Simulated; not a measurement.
An input for the program (LuAlO3 (Pnma)):

```yaml
crystal:
  lattice:
    - [5.361787, 0.0, 0.0]
    - [0.0, 7.36044, 0.0]
    - [0.0, 0.0, 5.119996]
  atoms:
    - { symbol: Lu, position: [0.936424, 0.75, 0.017124] }
    - { symbol: Lu, position: [0.436424, 0.75, 0.482876] }
    - { symbol: Lu, position: [0.563576, 0.25, 0.517124] }
    - { symbol: Lu, position: [0.063576, 0.25, 0.982876] }
    - { symbol: Al, position: [0.5, 0.0, 0.0] }
    - { symbol: Al, position: [0.5, 0.5, 0.0] }
    - { symbol: Al, position: [0.0, 0.0, 0.5] }
    - { symbol: Al, position: [0.0, 0.5, 0.5] }
    - { symbol: O, position: [0.46717, 0.25, 0.102102] }
    - { symbol: O, position: [0.200364, 0.552919, 0.198775] }
    - { symbol: O, position: [0.200364, 0.947081, 0.198775] }
    - { symbol: O, position: [0.700364, 0.947081, 0.301225] }
    - { symbol: O, position: [0.700364, 0.552919, 0.301225] }
    - { symbol: O, position: [0.96717, 0.25, 0.397898] }
    - { symbol: O, position: [0.03283, 0.75, 0.602102] }
    - { symbol: O, position: [0.299636, 0.052919, 0.698775] }
    - { symbol: O, position: [0.299636, 0.447081, 0.698775] }
    - { symbol: O, position: [0.799636, 0.052919, 0.801225] }
    - { symbol: O, position: [0.799636, 0.447081, 0.801225] }
    - { symbol: O, position: [0.53283, 0.75, 0.897898] }
kpoints:
  mp_grid: { grid: [4, 4, 4] }
  band_path:
    path:
      - [0.0, 0.0, 0.0]
      - [0.5, 0.0, 0.0]
      - [0.5, 0.5, 0.0]
      - [0.0, 0.5, 0.0]
      - [0.0, 0.0, 0.5]
      - [0.5, 0.0, 0.5]
      - [0.5, 0.5, 0.5]
      - [0.0, 0.5, 0.5]
    npoints: 1
hamiltonian:
  xc: hse06
scf:
  occupations: { method: fixed }
  n_extra_bands: 10
output:
  eigenvalues: true
```

```sh
dft run input.yaml --threads 24 --pin off --max-ram 82944MiB --backend cuda --events-out ev --progress --plain --runs-dir out --devices 1 --max-vram 78GiB
```

Q: How long will it take on 1 × NVIDIA GB200 (shared by 2 runs) with 24 threads of Arm Neoverse V2, shared host, and how much memory?

It took 29 s; on shared hardware allow 15 s to 58 s. Peak host memory was 2.7 GiB. The sizes that set the cost: 3969 plane waves a state, 27 irreducible k points and 14 SCF cycles.

Exact exchange couples every pair of k points and filled bands, so it costs far more than a semilocal run.

[Paths, hosts, dates, memory and timing lines, banners, echoed tables and standing remarks are left out of the program output.]

[Logs are printed without paths, hosts, clocks, repeated set-up lines and the standing remarks that a program may print on its own settings, such as how far it seeks lower states.]

[Runs of the session that timed out or met a known fault of the program may be left out.]

[Cells called generated may have been cut or substituted from an entry of the Crystallography Open Database or the Materials Project.]

[Hosts, paths, dates, database ids (printed as entryN), source tags and the programs' standing remarks are cut or masked in the printed files.]
